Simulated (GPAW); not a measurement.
Planning a run of GPAW 26.7.0 on GaN (P6_3mc). The input:

```python
import json
import numpy as np
from gpaw.mpi import world
from gpaw.response.g0w0 import G0W0

gw = G0W0('full.gpw',
    filename='gw',
    kpts=[0],
    bands=(6, 10),
    ecut=90,
    nbands=87,
    integrate_gamma='WS',
    ppa=True,
    xc='rALDA',
    fxc_mode='GWG')
gw.calculate()
res = {mode: {k: v for k, v in r.items() if k != 'sigma_eskwn'}
       for mode, r in gw.all_results.items()}

if world.rank == 0:
    with open('result.json', 'w') as f:
        json.dump(res, f, default=lambda x: x.tolist())
```

The database entry behind the starting cell differs from later determinations by our own check (about 0.3 % short, ideal inner coordinate), so it need not match the best structure at ambient conditions.

```sh
mpirun -n 12 gpaw python run.py
```

The stored states that it reads are on a 6×6×4 mesh. Symmetry: P6_3mc, No. 186, hexagonal system. The conventional cell has a = 3.180 Å, b = 3.180 Å, c = 5.166 Å, α = 90.00°, β = 90.00°, γ = 120.00°. Ga has 4 N at 1.94 to 1.95 Å nearest. Nearest to N lie 4 Ga at 1.94 to 1.95 Å. Farther neighbours and most contacts between anions are not listed.

Question: Estimate wall time and host memory on 12 MPI ranks of Intel Xeon 6975P-C (Granite Rapids), shared host.

It took 79 s; on shared hardware allow 40 s to 2.6 min. Peak host memory was 5.1 GiB.

The screening grows as filled bands × empty bands × pairs of k points, times the square of the screening basis for the matrix.

[Paths, hosts, dates, memory and timing lines, banners, echoed tables and standing remarks are left out of the program output.]

[Logs are printed without paths, hosts, clocks, repeated set-up lines and the standing remarks that a program may print on its own settings, such as how far it seeks lower states.]

[Runs of the session that timed out or met a known fault of the program may be left out.]

[Hosts, paths, dates, database ids (printed as entryN), source tags and the programs' standing remarks are cut or masked in the printed files.]
